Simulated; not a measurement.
**LiF (Griceite, Fm-3m) under biaxial strain in the (111) plane**

Aim: how do the optical modes of LiF (Griceite, Fm-3m) shift and split under this strain?

Method: DFT LDA, scalar-relativistic, plane waves, PAW; PAW set soft_1.

## Step 1: The structure

It takes space group Fm-3m (No. 225, cubic). Conventional cell: a = 4.028 Å, b = 4.028 Å, c = 4.028 Å, α = 90.00°, β = 90.00°, γ = 90.00°. Nearest to Li lie 6 F at 2.01 Å. Nearest to F lie 6 Li at 2.01 Å. Farther neighbours and most contacts between anions are not listed.

## Step 2: Relaxation

Harmonic phonons are second derivatives at a point where the forces vanish, and they are wanted at zero stress, so atoms and cell are relaxed first.

File input.yaml:

```yaml
crystal:
  lattice:
    - [0.0, 2.014, 2.014]
    - [2.014, 0.0, 2.014]
    - [2.014, 2.014, 0.0]
  atoms:
    - { symbol: Li, position: [0.0, 0.0, 0.0] }
    - { symbol: F, position: [0.5, 0.5, 0.5] }
kpoints:
  mp_grid: { grid: [10, 10, 10] }
hamiltonian:
  xc: lda
  pseudopotentials: { kind: paw, paw: { folder: soft_1 }, xc_functional: pbe }
scf:
  occupations: { method: gaussian, width: 0.02 }
output:
  forces: true
  stress: true
  eigenvalues: true
  write_density: true
  write_potential: true
  elf: true
  volumetric_format: npy
relax:
  adjacent_minimum: "off"
  f_tol: 0.005
  max_steps: 80
  cell: { stress_tol: 0.05 }
```

Command:

```sh
dft run input.yaml --threads 4 --pin off --max-ram 10240MiB --backend cpu --events-out ev --progress --plain --runs-dir out
```

Numbers of over 12 decimals in the logs are rounded to 6 here.

What it wrote:

```text
Engine: dft, aarch64-unknown-linux-gnu
Pseudopotentials: kind: paw
Pseudopotential: Li, paw, valence charge 3, recommended cutoff 420 eV (normal), soft_1/Li.paw
Pseudopotential: F, paw, valence charge 7, recommended cutoff 420 eV (normal), soft_1/F.paw
Functional definition: SPW92
  exchange = slater_x
  correlation = pw_c
Crystal: 2 atoms, lattice volume = 16.338 Å³
Basis set: ecut = 420 eV, 331 PW (Γ)
Bands: 9, of which v1, the nominal top of the filled ones, is band 5 counted from 1 (4 counted from 0)
Symmetry: 48 space group operations
Space group: Fm-3m (ITA 225), of the structure as read, at distance tolerance 2.5e-5 Å
k-points: 47 of 1000
Non-local potential: Li, projectors of the file, l = 0: 3, l = 1: 2, l = 2: 1
Non-local potential: F, projectors of the file, l = 0: 2, l = 1: 2, l = 2: 1
PAW form: soft (Blöchl's): semilocal exchange-correlation on the pseudo side does not see the compensation charge
PAW frozen core: F, regenerated for the run's functional, and the local potential with it (the file was generated under x = pbe(κ = 0.804, μ = 0.219515), c = pbe(β = 0.066725))
PAW one-centre angular grid: Li, 110 points (default); XC on 64 Gauss nodes
PAW one-centre angular grid: F, 110 points (default); XC on 64 Gauss nodes
Initial density: superposition of atomic densities (chi_scale 0.1, normalization cell, long waves kept (reshape's long-wave potential 0.00 eV rms))
Initial wavefunctions: pseudopotential atomic-orbital guess
Functional: x = slater, c = lda
SCF iter   1: F=—  HF=-998.658595 eV  |F-HF|=—  |Δ(HF+E_count)|=         —  Δρ=6.37e-2  dr2=3.76e-1  ethr=3.10e-3  ⟨swp⟩=4.6  Hψ=2627  notcnv=0
preconditioner: auto → none  [insulator: Δε(μ)=8.155 eV  Ē_g=21.568 eV  σ=0.020 eV  W_gap=1.00  n_scr=0 (ndim 8)  ℏωp=26.0 eV  f_vac=0.000  D(μ)=0.00/eV (n_scr^D=0)  ε∞_Penn≈2.5]
SCF iter   2: F=—  HF=-998.670877 eV  |F-HF|=—  |Δ(HF+E_count)|=   1.23e-2  Δρ=3.42e-2  dr2=9.34e-2  ethr=3.10e-3  ⟨swp⟩=2.3  Hψ=1020  notcnv=0
SCF iter   3: F=—  HF=-998.671023 eV  |F-HF|=—  |Δ(HF+E_count)|=   1.45e-4  Δρ=1.43e-2  dr2=1.76e-2  ethr=9.34e-4  ⟨swp⟩=2.4  Hψ=749  notcnv=0
SCF iter   4: F=—  HF=-998.671223 eV  |F-HF|=—  |Δ(HF+E_count)|=   2.00e-4  Δρ=6.54e-4  dr2=3.65e-5  ethr=1.76e-4  ⟨swp⟩=2.5  Hψ=731  notcnv=0
SCF iter   5: F=—  HF=-998.671245 eV  |F-HF|=—  |Δ(HF+E_count)|=   2.19e-5  Δρ=3.32e-5  dr2=5.09e-8  ethr=1.00e-9  ⟨swp⟩=7.1  Hψ=2827  notcnv=0
SCF iter   6: F=-998.671245 eV  HF=-998.671245 eV  |F-HF|=1.66e-9  |Δ(HF+E_count)|=   1.02e-7  Δρ=5.92e-6  dr2=3.67e-9  ethr=5.09e-10  ⟨swp⟩=7.5  Hψ=2460  notcnv=0
SCF 1 converged in 6 iterations: F = -998.671245 eV  dr2 = 3.67e-9
  greatest PAW one-centre occupation: 1.000 electrons in one spin orbital (limit 2), on the Li atom at site 0 (counted from 0), in its partial waves of l = 0
relax step   1: F+E_penalty+E_count = -998.67124471 eV  Δ(F+E_penalty+E_count) = +0.000e0 eV  max|allowed force component| = 8.092e-29 eV/Å  Δτ_max = 0.0000 Å  P = -6.534 GPa  Ω = 16.338 Å³  (6 SCF iters, dr2 threshold 1.00e-7 eV, accepted)
Crystal: 2 atoms, lattice volume = 15.889 Å³
Initial density: handed on by an earlier stage of this run
Initial wavefunctions: those handed on with the density
iter 1 solved again at ethr=1.78e-6 eV; its pass at ethr=3.10e-3 eV (dr2=1.78e-4 eV) is discarded
SCF iter   1: F=—  HF=-998.688834 eV  |F-HF|=—  |Δ(HF+E_count)|=         —  Δρ=1.81e-3  dr2=1.94e-4  ethr=1.78e-6  ⟨swp⟩=1.1  Hψ=3455  notcnv=0
preconditioner: auto → none  [insulator: Δε(μ)=9.094 eV  Ē_g=22.504 eV  σ=0.020 eV  W_gap=1.00  n_scr=0 (ndim 8)  ℏωp=26.3 eV  f_vac=0.000  D(μ)=0.00/eV (n_scr^D=0)  ε∞_Penn≈2.4]
SCF iter   2: F=—  HF=-998.688775 eV  |F-HF|=—  |Δ(HF+E_count)|=   5.96e-5  Δρ=5.83e-4  dr2=3.45e-5  ethr=1.78e-6  ⟨swp⟩=2.7  Hψ=622  notcnv=0
SCF iter   3: F=—  HF=-998.688766 eV  |F-HF|=—  |Δ(HF+E_count)|=   8.16e-6  Δρ=3.71e-4  dr2=8.60e-6  ethr=3.45e-7  ⟨swp⟩=2.1  Hψ=633  notcnv=0
SCF iter   4: F=-998.688765 eV  HF=-998.688765 eV  |F-HF|=7.46e-9  |Δ(HF+E_count)|=   1.57e-6  Δρ=2.40e-5  dr2=2.68e-8  ethr=2.00e-9  ⟨swp⟩=5.0  Hψ=2103  notcnv=0
SCF 2 converged in 4 iterations: F = -998.688765 eV  dr2 = 2.68e-8
relax step   2: F+E_penalty+E_count = -998.68876479 eV  Δ(F+E_penalty+E_count) = -1.752e-2 eV  max|allowed force component| = 6.837e-29 eV/Å  Δτ_max = 0.0000 Å  P = -4.626 GPa  Ω = 15.889 Å³  energy of the carried Pulay correction = +1.821e-3 eV  (4 SCF iters, dr2 threshold 2.00e-7 eV, accepted)
Crystal: 2 atoms, lattice volume = 14.897 Å³
Basis set: ecut = 420 eV, 283 PW (Γ)
iter 1 solved again at ethr=1.16e-5 eV; its pass at ethr=3.10e-3 eV (dr2=1.16e-3 eV) is discarded
SCF iter   1: F=—  HF=-998.706709 eV  |F-HF|=—  |Δ(HF+E_count)|=         —  Δρ=4.52e-3  dr2=1.18e-3  ethr=1.16e-5  ⟨swp⟩=1.0  Hψ=3489  notcnv=0
preconditioner: auto → none  [insulator: Δε(μ)=9.724 eV  Ē_g=23.228 eV  σ=0.020 eV  W_gap=1.00  n_scr=0 (ndim 8)  ℏωp=27.2 eV  f_vac=0.000  D(μ)=0.00/eV (n_scr^D=0)  ε∞_Penn≈2.4]
SCF iter   2: F=—  HF=-998.706350 eV  |F-HF|=—  |Δ(HF+E_count)|=   3.59e-4  Δρ=1.39e-3  dr2=1.90e-4  ethr=1.16e-5  ⟨swp⟩=2.6  Hψ=781  notcnv=0
SCF iter   3: F=—  HF=-998.706302 eV  |F-HF|=—  |Δ(HF+E_count)|=   4.74e-5  Δρ=8.61e-4  dr2=4.37e-5  ethr=1.90e-6  ⟨swp⟩=2.3  Hψ=621  notcnv=0
SCF iter   4: F=—  HF=-998.706295 eV  |F-HF|=—  |Δ(HF+E_count)|=   7.21e-6  Δρ=5.53e-5  dr2=1.24e-7  ethr=2.00e-9  ⟨swp⟩=6.0  Hψ=2882  notcnv=0
SCF iter   5: F=-998.706295 eV  HF=-998.706295 eV  |F-HF|=2.94e-10  |Δ(HF+E_count)|=   4.53e-8  Δρ=3.38e-6  dr2=8.48e-10  ethr=1.24e-9  ⟨swp⟩=7.7  Hψ=2559  notcnv=0
SCF 3 converged in 5 iterations: F = -998.706295 eV  dr2 = 8.48e-10
relax step   3: F+E_penalty+E_count = -998.70629510 eV  Δ(F+E_penalty+E_count) = -1.753e-2 eV  max|allowed force component| = 3.593e-29 eV/Å  Δτ_max = 0.0000 Å  P = +0.588 GPa  Ω = 14.897 Å³  energy of the carried Pulay correction = +6.030e-3 eV  (5 SCF iters, dr2 threshold 2.00e-7 eV, accepted)
[...]
relax step   4: F+E_penalty+E_count = -998.70601194 eV  Δ(F+E_penalty+E_count) = +2.832e-4 eV  max|allowed force component| = 1.012e-29 eV/Å  Δτ_max = 0.0000 Å  P = -0.046 GPa  Ω = 15.002 Å³  energy of the carried Pulay correction = +5.569e-3 eV  (4 SCF iters, dr2 threshold 2.00e-7 eV, accepted)
[...]
relax step   5: F+E_penalty+E_count = -998.70258130 eV  Δ(F+E_penalty+E_count) = +3.431e-3 eV  max|allowed force component| = 9.475e-30 eV/Å  Δτ_max = 0.0000 Å  P = -0.517 GPa  Ω = 15.002 Å³  stress off target by 5.17e-1 GPa  SCF on the basis re-selected at this cell (its energy is not comparable with the rows above)  (5 SCF iters)
[...]
relax step   6: F+E_penalty+E_count = -998.70309017 eV  Δ(F+E_penalty+E_count) = -5.089e-4 eV  max|allowed force component| = 1.005e-29 eV/Å  Δτ_max = 0.0000 Å  P = +0.009 GPa  Ω = 14.916 Å³  energy of the carried Pulay correction = +3.711e-4 eV  (4 SCF iters, dr2 threshold 2.00e-7 eV, accepted)
iter 1 solved again at ethr=5.33e-6 eV; its pass at ethr=3.10e-3 eV (dr2=5.33e-4 eV) is discarded
SCF iter   1: F=—  HF=-998.702714 eV  |F-HF|=—  |Δ(HF+E_count)|=         —  Δρ=7.26e-5  dr2=1.16e-7  ethr=5.33e-6  ⟨swp⟩=1.7  Hψ=3444  notcnv=0
eigensolver tolerance schedule: the retry pair's looser diagonalisation over-reported the residual by 4605.99 of it (diagonalisation noise at an unbounded share of the residual, at the tolerance the schedule requests for it); recorded, not acted on — ethr = c·dr2/N_el stays at c = 1.0e-1
preconditioner: auto → none  [insulator: Δε(μ)=9.707 eV  Ē_g=23.209 eV  σ=0.020 eV  W_gap=1.00  n_scr=0 (ndim 8)  ℏωp=27.2 eV  f_vac=0.000  D(μ)=0.00/eV (n_scr^D=0)  ε∞_Penn≈2.4]
SCF iter   2: F=—  HF=-998.702714 eV  |F-HF|=—  |Δ(HF+E_count)|=   3.60e-7  Δρ=2.79e-5  dr2=3.06e-8  ethr=1.16e-9  ⟨swp⟩=2.0  Hψ=615  notcnv=0
SCF iter   3: F=—  HF=-998.702714 eV  |F-HF|=—  |Δ(HF+E_count)|=   3.98e-9  Δρ=1.41e-5  dr2=4.18e-9  ethr=3.06e-10  ⟨swp⟩=2.0  Hψ=547  notcnv=0
SCF iter   4: F=-998.702714 eV  HF=-998.702714 eV  |F-HF|=9.09e-12  |Δ(HF+E_count)|=  7.76e-10  Δρ=8.71e-7  dr2=1.92e-11  ethr=1.00e-12  ⟨swp⟩=3.3  Hψ=1688  notcnv=0
SCF 7 converged in 4 iterations: F = -998.702714 eV  dr2 = 1.92e-11
relax step   7: F+E_penalty+E_count = -998.70271368 eV  Δ(F+E_penalty+E_count) = +3.765e-4 eV  max|allowed force component| = 1.113e-29 eV/Å  Δτ_max = 0.0000 Å  P = -0.021 GPa  Ω = 14.916 Å³  stress off target by 2.14e-2 GPa  SCF on the basis re-selected at this cell (its energy is not comparable with the rows above)  (4 SCF iters)
basis re-selected at this cell: Δ(F+E_penalty+E_count) = +3.765e-4 eV, ΔP = -0.030 GPa vs the last step (what re-selecting the basis moved, of the pressure what is left beyond the Pulay correction that the steps carried, after the strain that the cell walked since its last selection, with what the two solves' SCF thresholds leave and, on support functions, any second-order correction that the steps lacked; it is no m [...]
SCF converged after 4 iterations
Free energy (F): -998.702714 eV
Harris-Foulkes:  -998.702714 eV  (|F-HF|=9.09e-12)
Internal energy: -998.702714 eV  (E = F + TS)
E sigma→0 (E₀):  -998.702714 eV
Fermi energy:    6.172737 eV
--- Per-component energies (eV) ---
  E_band       = -112.408799
  E_kinetic    = 215.530904
  E_local      = -625.402171  (includes V_loc(G=0)·N_el)
  E_nonlocal   = 70.477206
  E_hartree    = 214.247895
  E_xc         = -85.522342
  E_vxc        = -110.865273  (∫ρ·V_xc dr)
  E_paw        = -213.840375  (= ΣΔE_a)
  E_vpaw       = -90.646241  (= ΣTr[D̂ρ^β])
  E_aug_tail   = 0.001029  (compensation charges beyond the density's cutoff)
  E_ewald      = -574.308111
  E_core_change = 0.113252  (= ΣΔE_core)
  E_smearing   = -0.000000  (= −TS)
  E_closure    = -0.000000  (closes the sum)
  Σ components = -998.702714   (vs F -998.702714, Δ=0.00e0)
--- Forces (eV/Å), atoms counted from 1 ---
  atom   1  Li    -0.00000000     0.00000000    -0.00000000
  atom   2  F      0.00000000    -0.00000000     0.00000000
  max |Σ_I F_I| component: 2.19e-29 eV/Å
--- Stress (GPa, compression-positive) ---
       -0.021363       0.000000      -0.000000
       -0.000000      -0.021363      -0.000000
       -0.000000       0.000000      -0.021363
  P = ⅓ Tr σ = -0.0214 GPa (-0.214 kbar)
--- Band table (eV; the first three rows and the last of 47) ---
  k-point 0: bands = ["-38.2259", "-18.5188", "1.3190", "1.3190", "1.3190", "11.0265", "25.9459", "25.9459", "25.9459"]
  k-point 1: bands = ["-38.2162", "-18.4746", "0.9960", "1.2920", "1.2920", "11.3056", "23.0202", "24.5563", "24.5563"]
  k-point 2: bands = ["-38.1909", "-18.3549", "0.2194", "1.2236", "1.2236", "11.8885", "20.5055", "22.9567", "22.9567"]
  k-point 46: bands = ["-38.0976", "-17.6873", "-1.4827", "-0.7631", "0.3913", "16.6374", "16.8464", "19.2451", "21.5291"]
--- Relaxed structure (5 steps of the walk, 5 accepted, 2 SCFs on fresh bases) ---
  F+E_penalty+E_count = -998.70271368 eV   max|allowed force component| = 1.113e-29 eV/Å   (the final SCF, on the basis selected at the relaxed cell)
  cell:  # Å, volume = 14.9157 Å³
    - [0, 1.953758, 1.953758]
    - [1.953758, 0, 1.953758]
    - [1.953758, 1.953758, 0]
  atoms:
    - { symbol: Li, position: [0, 0, 0] }
    - { symbol: F, position: [0.5, 0.5, 0.5] }
```

The job ended after 2.6 s (4 threads of Arm Neoverse N1, shared host; peak memory 0.26 GiB).

Step by step:

| step | energy less that of the first step (eV) | largest force component (eV/Å) | pressure (GPa) | volume (Å³) |
| --- | --- | --- | --- | --- |
| 1 | 0.0000 | 0.0000 | -6.53 | 16.34 |
| 2 | -0.0175 | 0.0000 | -4.63 | 15.89 |
| 3 | -0.0350 | 0.0000 | 0.59 | 14.90 |
| 4 | -0.0348 | 0.0000 | -0.05 | 15.00 |
| 5* | -0.0313 | 0.0000 | -0.52 | 15.00 |
| 6 | -0.0318 | 0.0000 | 0.01 | 14.92 |
| 7* | -0.0315 | 0.0000 | -0.02 | 14.92 |

Relaxation steps marked * repeat the geometry before them on a plane-wave basis chosen anew for their cell, so energy and pressure can jump there.

Forces are held to the 48 operations that the run works with; a distortion that breaks them can't arise in this run.

| conventional cell, symmetrised | before | after | change |
| --- | --- | --- | --- |
| a (Å) | 4.028 | 3.908 | -3.0 % |
| b (Å) | 4.028 | 3.908 | -3.0 % |
| c (Å) | 4.028 | 3.908 | -3.0 % |
| volume (Å³/atom) | 8.17 | 7.46 | -8.7 % |

Final coordinates:

```xyz
2
Lattice="0.0000 1.9538 1.9538 1.9538 0.0000 1.9538 1.9538 1.9538 0.0000" Properties=species:S:1:pos:R:3 pbc="T T T"
Li    0.0000    0.0000    0.0000
F     1.9538    1.9538    1.9538
```

This step gave:

- pressure: -0.02136 GPa
- gap on the k-mesh: 9.707 eV
- volume per atom: 7.458 Å³

Valence density in the ac plane of the conventional cell at fractional y = 0.000, with atoms of Li and F within 0.2 Å of it. It is the smooth field of the valence electrons, not physical close to the nuclei.

Ten even steps from '0' (0 e/Å³) to '9' (13 e/Å³), each cell a mean:
```
41000257410003
00000022100000
00000000000000
00000000000000
10000000000001
53000012100014
95100046200027
74100034100025
21000000000002
00000000000000
00000000000000
00000011000000
21000145300001
62000279510004
```
Columns run along a (3.9 Å), rows up along c (3.9 Å), edges of the conventional cell, whose origin can differ from the input's. Atoms in or near the plane, at fractional coordinates: Li at (0.00, 0.00), Li at (0.50, 0.50), F at (0.50, 0.00), F at (0.00, 0.50).

Electrostatic potential energy in the ac plane of the conventional cell at fractional y = 0.000, with atoms of Li and F within 0.2 Å of it. With pseudopotentials it is smooth inside the atoms' cores, unlike the true potential.

Ten even steps from '_' (-41 eV) to '@' (8 eV), each cell a mean:
```
::==##@@%%==____..**@@%%**--
++**%%@@@@##==--++%%@@@@##**
%%@@@@@@@@@@%%%%@@@@@@@@@@%%
@@@@@@@@@@@@@@@@@@@@@@@@@@@@
++##@@@@@@%%##**##@@@@@@%%**
..--##@@@@**==--++##@@@@++..
__..++@@%%++::..--**@@%%--__
__..**@@%%**--::==##@@%%==__
--++%%@@@@##**++**%%@@@@##==
%%@@@@@@@@@@%%%%@@@@@@@@@@%%
@@@@@@@@@@@@@@@@@@@@@@@@@@@@
**##@@@@@@%%**++##@@@@@@%%##
--++##@@@@++....--##@@@@**==
..--**@@%%--____..++@@%%++::
```
Columns run along a (3.9 Å; values clipped at the 3rd and 97th percentile), rows up along c (3.9 Å), edges of the conventional cell, whose origin can differ from the input's. Atoms in or near the plane, at fractional coordinates: Li at (0.00, 0.00), Li at (0.50, 0.50), F at (0.50, 0.00), F at (0.00, 0.50).

ELF in the ac plane of the conventional cell at fractional y = 0.000, with atoms of Li and F within 0.2 Å of it. It is the smooth field of the valence electrons, not physical close to the nuclei.

Ten even steps from '_' (0.03) to '@' (0.94), each cell a mean:
```
%%++__::##%%##**%%%%++__::##
::____..++##%%%%%%##--____::
________::++####**==..______
++==::____..::::::____..--++
%%##**::______..______==##%%
##%%##==____++**--__::**%%%%
++##%%++__::%%@@**..::##%%**
**%%%%++__::##%%++__::##%%##
%%%%##--____::::____..++##%%
##**==..______________::++##
::::____..--++++==::____..::
..______==##%%%%##**::______
**--__::**%%%%##%%##==____++
@@**..::##%%**++##%%++__::%%
```
Columns run along a (3.9 Å), rows up along c (3.9 Å), edges of the conventional cell, whose origin can differ from the input's. Atoms in or near the plane, at fractional coordinates: Li at (0.00, 0.00), Li at (0.50, 0.50), F at (0.50, 0.00), F at (0.00, 0.50).

In this step the volume went from 8.17 to 7.46 Å³/atom.

## Step 3: Relaxation

The relaxation is repeated from its end on the same settings, as a check that it has come to rest.

input.yaml, the sections that differ from step 2:

```yaml
crystal:
  lattice:
    - [0.0, 1.9537582109, 1.9537582109]
    - [1.9537582109, 0.0, 1.9537582109]
    - [1.9537582109, 1.9537582109, 0.0]
  atoms:
    - { symbol: Li, position: [0.0, 0.0, 0.0] }
    - { symbol: F, position: [0.5, 0.5, 0.5] }
output:
  forces: true
  stress: true
  eigenvalues: true
# kpoints, hamiltonian, scf, relax: as in step 2
```

What it wrote:

```text
[...]
Crystal: 2 atoms, lattice volume = 14.916 Å³
Basis set: ecut = 420 eV, 283 PW (Γ)
Bands: 9, of which v1, the nominal top of the filled ones, is band 5 counted from 1 (4 counted from 0)
Symmetry: 48 space group operations
[...]
k-points: 47 of 1000
[...]
P = ⅓ Tr σ = -0.0214 GPa (-0.214 kbar)
--- Band table (eV; the first three rows and the last of 47) ---
[...]
--- Relaxed structure (1 steps of the walk, 1 accepted, 1 SCFs on fresh bases) ---
[...]
cell:  # Å, volume = 14.9157 Å³
    - [0.0, 1.9537582109, 1.9537582109]
    - [1.9537582109, 0.0, 1.9537582109]
    - [1.9537582109, 1.9537582109, 0.0]
  atoms:
    - { symbol: Li, position: [0.0, 0.0, 0.0] }
    - { symbol: F, position: [0.5, 0.5, 0.5] }
[key lines of the parts left out:]
SCF converged after 4 iterations
Free energy (F): -998.702714 eV
Fermi energy:    6.172737 eV
```

It took 0.81 s on 4 threads; peak memory 0.25 GiB; 2.3 s of CPU time.

Little changed from the start: no atom moved by 0.005 Å and no cell edge by 0.1 %.

Numbers from this step:

```
pressure : -0.02135 GPa
```

In this step the volume went from 7.46 to 7.46 Å³/atom.

## Step 4: Tight relaxation

Phonons need small forces and stress, so the relaxation is finished with tight tolerances on 12×12×12 k points.

input.yaml, the sections that differ from step 3:

```yaml
kpoints:
  mp_grid: { grid: [12, 12, 12] }
scf:
  occupations: { method: fixed }
relax:
  adjacent_minimum: "off"
  f_tol: 0.001
  max_steps: 60
  cell: { stress_tol: 0.01 }
# crystal, hamiltonian, output: as in step 3
```

What it wrote:

```text
[...]
Crystal: 2 atoms, lattice volume = 14.916 Å³
Basis set: ecut = 420 eV, 283 PW (Γ)
Bands: 9, of which v1, the nominal top of the filled ones, is band 5 counted from 1 (4 counted from 0)
Symmetry: 48 space group operations
[...]
k-points: 72 of 1728
[...]
P = ⅓ Tr σ = -0.0039 GPa (-0.039 kbar)
--- Band table (eV; the first three rows and the last of 72) ---
[...]
--- Relaxed structure (3 steps of the walk, 3 accepted, 1 SCFs on fresh bases) ---
[...]
cell:  # Å, volume = 14.9126 Å³
    - [0, 1.953626, 1.953626]
    - [1.953626, 0, 1.953626]
    - [1.953626, 1.953626, 0]
  atoms:
    - { symbol: Li, position: [0, 0, 0] }
    - { symbol: F, position: [0.500000, 0.500000, 0.500000] }
[key lines of the parts left out:]
SCF converged after 5 iterations
Free energy (F): -998.702733 eV
Fermi energy:    1.321657 eV
```

The job ended after 1.6 s (4 threads; peak memory 0.26 GiB).

Little changed from the start: no atom moved by 0.005 Å and no cell edge by 0.1 %.

Numbers from this step:

```
pressure          : -0.003897 GPa
gap on the k-mesh : 9.709 eV
volume per atom   : 7.456 Å³
```

The forces vanish by symmetry and the pressure is -0.004 GPa, within the tolerances set. The cell now holds 7.46 Å³/atom.

[end of part 1 of 3]

[Logs are printed without paths, hosts, clocks, repeated set-up lines and the standing remarks that a program may print on its own settings, such as how far it seeks lower states.]

[Hosts, paths, dates, database ids (printed as entryN), source tags and the programs' standing remarks are cut or masked in the printed files.]
